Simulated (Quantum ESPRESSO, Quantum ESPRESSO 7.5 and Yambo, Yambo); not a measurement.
# Excitons of CuI (Marshite) on ever denser meshes

How far does the k mesh set the exciton binding of CuI (Marshite)?

Program: Quantum ESPRESSO 7.5 and Yambo 5.3.0. Level of theory: PBE and many-body steps on it, plane waves. Results are calculated unless marked as measured.

The database entry behind the starting cell differs from later determinations by our own check (about 0.15 % long (mineral sample)), so it need not match the best structure at ambient conditions.

In doubt: a PseudoDojo file used here is known to give poor structures and forces, which bears on pressures, cells, forces and phonons.

## Step 1: The structure

The structure is cubic, space group F-43m (No. 216). Conventional cell: a = 6.063 Å, b = 6.063 Å, c = 6.063 Å, α = 90.00°, β = 90.00°, γ = 90.00°. Cu has 4 I at 2.63 Å nearest. Nearest to I lie 4 Cu at 2.63 Å. Farther neighbours and most contacts between anions are not listed.

The cell and positions come from the Crystallography Open Database and are kept as given unless a step says otherwise. Spin-orbit coupling is left out unless a step names it.

## Step 2: Empty states on the mesh, 4×4×4 mesh, 104 bands

This step: Quantum ESPRESSO 7.5; DFT, PBE, plane waves, norm-conserving pseudopotentials.

The sums over transitions need many empty states on a uniform mesh; this step solves for them.

The input, pw.in:

```
&control
  calculation = 'nscf'
  prefix = 'x'
  outdir = 'o'
  pseudo_dir = 'pseudo'
/
&system
  ibrav = 0
  nat = 2
  ntyp = 2
  ecutwfc = 84.0
  nbnd = 104
  force_symmorphic = .true.
/
&electrons
  conv_thr = 1e-9
  electron_maxstep = 80
  diago_full_acc = .true.
  diago_thr_init = 5e-6
/
ATOMIC_SPECIES
  Cu 63.546 Cu.upf
  I 126.9 I.upf
CELL_PARAMETERS angstrom
  0.0000000000 3.0315000000 3.0315000000
  3.0315000000 -0.0000000000 3.0315000000
  3.0315000000 3.0315000000 0.0000000000
ATOMIC_POSITIONS crystal
  Cu 0.2500000000 0.2500000000 0.2500000000
  I 0.0000000000 0.0000000000 0.0000000000
K_POINTS automatic
  4 4 4 0 0 0
```

On the command line:

```bash
> OMP_NUM_THREADS=1 mpirun -n 8 pw.x -nk 4 -in pw.in > pw.out
```

Output:

```text
Program PWSCF v.7.5 starts

     This program is part of the open-source Quantum ESPRESSO suite
     for quantum simulation of materials; please cite
         "P. Giannozzi et al., J. Phys.:Condens. Matter 21 395502 (2009);
         "P. Giannozzi et al., J. Phys.:Condens. Matter 29 465901 (2017);
         "P. Giannozzi et al., J. Chem. Phys. 152 154105 (2020);
     in publications or presentations arising from this work. More details at

     Atomic positions and unit cell read from directory:
     o/x.save/

     Message from routine setup:
[...]
-167.0560-113.9828-113.9828-113.9828-102.3482 -59.7749 -59.7748 -59.7748
[...]
64.8545  65.6623  65.6623  65.8233  66.2807  66.2807  67.4687  69.1827
    69.1827  71.7981  71.7981  71.9626  74.0023  74.0023  75.0672  75.2044

          k = 0.3536 0.0000 0.0000 (  4865 PWs)   bands (ev):

     [... further k-points ...]

     highest occupied, lowest unoccupied level (ev):     9.1591   10.2556

     XML data file, pseudopotentials, collected wavefunctions

=------------------------------------------------------------------------------=
   JOB DONE.
=------------------------------------------------------------------------------=
```

Elapsed: 6.4 s, on 8 MPI ranks of Arm Neoverse V2, shared host; peak memory 0.56 GiB; 50 s of CPU time.

Numbers from this step:

```
gap                                                           : 1.096 eV
k of the valence top                                          : 0, 0, 0
k of the conduction bottom                                    : 0, 0, 0
least direct gap                                              : 1.096 eV
k points computed                                             : 8
lowest point of the top converged band, above the valence top : 64.6673 eV
```

On this mesh the gap is 1.096 eV.

The density comes from a self-consistent run that is not shown.

## Step 3: Conversion and set-up

This step: Yambo 5.3.0; conversion and set-up on PBE, plane waves, norm-conserving pseudopotentials.

The states are converted to the many-body program's format and the q mesh is built.

On the command line:

```bash
> (cd o/x.save; p2y > p2y.log; mv SAVE ../..); yambo > setup.log
```

Output:

```text
 Yambo, version 5.3.0

 [02] CORE Variables Setup
 =========================

  [02.01] Unit cells
  ==================

  Cell kind             :  FCC
  Atoms in the cell     :  Cu  I
  number of Cu atoms    :  1
  number of I  atoms    :  1

  List of atomic masses
  Mass of Cu    :  63.54600
  Mass of I     :  126.9000

  List of atomic coordinates    : [cc]
  Cu1       :  2.864352  2.864352  2.864352  order 1
  I1       :  0.000000  0.000000  0.000000  order 2

  Alat factors          :  5.728705  5.728705  5.728705 [a.u.]
  Direct lattice volume :  376.0099 [a.u.]
[...]
==========================================

 IBZ Q-points                                      :   8
 BZ  Q-points                                      :   64

 K/Q-points units:
 rlu = crystal or reduced units; cc = cartesian coordinates; iku = interal k-units

 Q [1]          [rlu]:  0.000000  0.000000  0.000000
 Q [2]          [rlu]:  0.42768E-17  0.42768E-17  0.25000
 Q [3]          [rlu]: -0.85536E-17 -0.85536E-17 -0.50000
[...]
Q [7]          [rlu]:  0.72444E-17 -0.50000     -0.50000
 Q [8]          [rlu]:  0.250000 -0.500000 -0.250000

  [03.01] X indexes
  =================

   [03.01.01] Sigma indexes
   ========================

 [06] Game Over & Game summary
```

## Step 4: Screening and self-energy, 4×4×4 mesh, 104 bands, screening to 129.3 eV

G0W0 replaces the xc potential by the self-energy, built once from these orbitals. Only a window of levels is corrected, while the sums run over the empty bands that the input names.

This step: G0W0 on PBE, plane waves, norm-conserving pseudopotentials.

The input, gw1.in:

```
HF_and_locXC
gw0
dyson
ppa
em1d
rim_cut
RandQpts= 1000000
RandGvec= 1 RL
EXXRLvcs= 84 Ry
VXCRLvcs= 336 Ry
Chimod= "HARTREE"
% BndsRnXp
 1 | 104 |
%
NGsBlkXp= 9.5 Ry
% LongDrXp
 1 | 1 | 1 |
%
% GbndRnge
 1 | 104 |
%
DysSolver= "n"
ExtendOut
PPAPntXp= 27.21138 eV
% QPkrange
 1 | 1 | 21 | 24 |
%
```

On the command line:

```bash
> OMP_NUM_THREADS=1 mpirun -n 8 yambo -F gw1.in -J gw1 -C gw1 > gw1.log
```

Output:

```text
 Yambo, version 5.3.0

 [02] CORE Variables Setup
 =========================

  [... cell, symmetries and grids as in the set-up ...]

  [02.05] Energies & Occupations
  ==============================

  [X] === General ===
  [X] Electronic Temperature                        :  0.000000  0.000000 [eV K]
  [X] Bosonic    Temperature                        :  0.000000  0.000000 [eV K]
  [X] Finite Temperature mode                       : no
  [X] El. density                                   :  0.78968E+24 [cm-3]
[...]
Sx RL components                                 :   4957

   QP @ state[ 1 ] K range                          :  1  1
   QP @ state[ 1 ] b range                          :  21  24
   GF energies kind                                 : Perdew, Burke & Ernzerhof(X)+Perdew, Burke & Ernzerhof(C)
   GF WF`s kind                                     : Perdew, Burke & Ernzerhof(X)+Perdew, Burke & Ernzerhof(C)
   Xs energies kind                                 : Perdew, Burke & Ernzerhof(X)+Perdew, Burke & Ernzerhof(C)
   Xs WF`s kind                                     : Perdew, Burke & Ernzerhof(X)+Perdew, Burke & Ernzerhof(C)

 [11] Game Over & Game summary
```

Numbers from this step:

* G0W0 gap on the points computed: 1.646 eV
* starting gap on the mesh: 1.096 eV
* k of the valence top: 0, 0, 0
* k of the conduction bottom: 0, 0, 0
* least direct G0W0 gap on the computed points: 1.646 eV

The gap on the mesh goes from 1.10 eV to 1.65 eV, a correction of +0.55 eV.

The gap opens by 0.550 eV; the next steps shift the empty bands rigidly by 0.550 eV. The exciton steps add spin-orbit coupling, which this shift does not hold.

## Step 5: Empty states on the mesh, 4×4×4 mesh, 62 bands

This step: Quantum ESPRESSO 7.5; DFT, PBE with spin-orbit coupling, plane waves, norm-conserving pseudopotentials.

Changes to pw.in since step 2:

```diff
@@ -11,4 +11,6 @@
   ecutwfc = 84.0
-  nbnd = 104
+  nbnd = 62
   force_symmorphic = .true.
+  noncolin = .true.
+  lspinorb = .true.
 /
```

On the command line:

```bash
> OMP_NUM_THREADS=1 mpirun -n 8 pw.x -nk 4 -in pw.in > pw.out
```

Output:

```text
[banner, memory and clock lines left out]
Program PWSCF v.7.5 starts

     Atomic positions and unit cell read from directory:
     o/x.save/

     Message from routine setup:
     using ibrav=0 with symmetry is DISCOURAGED, use correct ibrav instead

     bravais-lattice index     =            0
     lattice parameter (alat)  =       8.1016  a.u.
     unit-cell volume          =     376.0099 (a.u.)^3
     number of atoms/cell      =            2
     number of atomic types    =            2
     number of electrons       =        36.00
[...]
25.5102  25.5102  25.7161  25.7171  25.7434  25.7435

          k =-0.3536-0.3536 0.3536 (  4910 PWs)   bands (ev):

  -102.9251-102.9251 -62.1027 -62.1027 -59.5187 -59.5187 -59.5186 -59.5186
[...]
13.9608  13.9608  15.9404  15.9404  17.7009  17.7009  19.5512  19.5512
    19.6516  19.6516  20.8896  20.8896  20.9951  20.9951  21.0186  21.0186
    26.1751  26.1751  28.0730  28.0730  28.1434  28.1435

          k = 0.3536 0.0000 0.0000 (  4865 PWs)   bands (ev):

     [... further k-points ...]

     highest occupied, lowest unoccupied level (ev):     8.7030    9.6454

     XML data file, pseudopotentials, collected wavefunctions
```

The job ended after 5.5 s (8 MPI ranks; peak memory 0.63 GiB; 43 s of CPU time).

This step gave:

```
gap                                                           : 0.9425 eV
k of the valence top                                          : 0, 0, 0
k of the conduction bottom                                    : 0, 0, 0
least direct gap                                              : 0.9425 eV
k points computed                                             : 8
lowest point of the top converged band, above the valence top : 17.04 eV
```

On this mesh the gap is 0.942 eV.

The density comes from a self-consistent run that is not shown, made with spin-orbit coupling and fully relativistic files.

## Step 6: Conversion and set-up

This step: Yambo 5.3.0; conversion and set-up on PBE with spin-orbit coupling, plane waves, norm-conserving pseudopotentials.

On the command line:

```bash
> (cd o/x.save; p2y > p2y.log; mv SAVE ../..); yambo > setup.log
```

Output:

```text
 Yambo, version 5.3.0

 [02] CORE Variables Setup
 =========================

  [02.01] Unit cells
  ==================

  Cell kind             :  FCC
  Atoms in the cell     :  Cu  I
  number of Cu atoms    :  1
  number of I  atoms    :  1

  List of atomic masses
  Mass of Cu    :  63.54600
  Mass of I     :  126.9000

  List of atomic coordinates    : [cc]
  Cu1       :  2.864352  2.864352  2.864352  order 1
  I1       :  0.000000  0.000000  0.000000  order 2

  Alat factors          :  5.728705  5.728705  5.728705 [a.u.]
  Direct lattice volume :  376.0099 [a.u.]
[...]
==========================================

 IBZ Q-points                                      :   8
 BZ  Q-points                                      :   64

 K/Q-points units:
 rlu = crystal or reduced units; cc = cartesian coordinates; iku = interal k-units

 Q [1]          [rlu]:  0.000000  0.000000  0.000000
 Q [2]          [rlu]:  0.42768E-17  0.42768E-17  0.25000
 Q [3]          [rlu]: -0.85536E-17 -0.85536E-17 -0.50000
[...]
Q [7]          [rlu]:  0.72444E-17 -0.50000     -0.50000
 Q [8]          [rlu]:  0.250000 -0.500000 -0.250000

  [03.01] X indexes
  =================

   [03.01.01] Sigma indexes
   ========================

 [06] Game Over & Game summary
```

(Continued in part 2 of 3.)

[Paths, hosts, dates, memory and timing lines, banners, echoed tables and standing remarks are left out of the program output.]

[Logs are printed without paths, hosts, clocks, repeated set-up lines and the standing remarks that a program may print on its own settings, such as how far it seeks lower states.]

[Runs of the session that timed out or met a known fault of the program may be left out.]

[Hosts, paths, dates, database ids (printed as entryN), source tags and the programs' standing remarks are cut or masked in the printed files.]
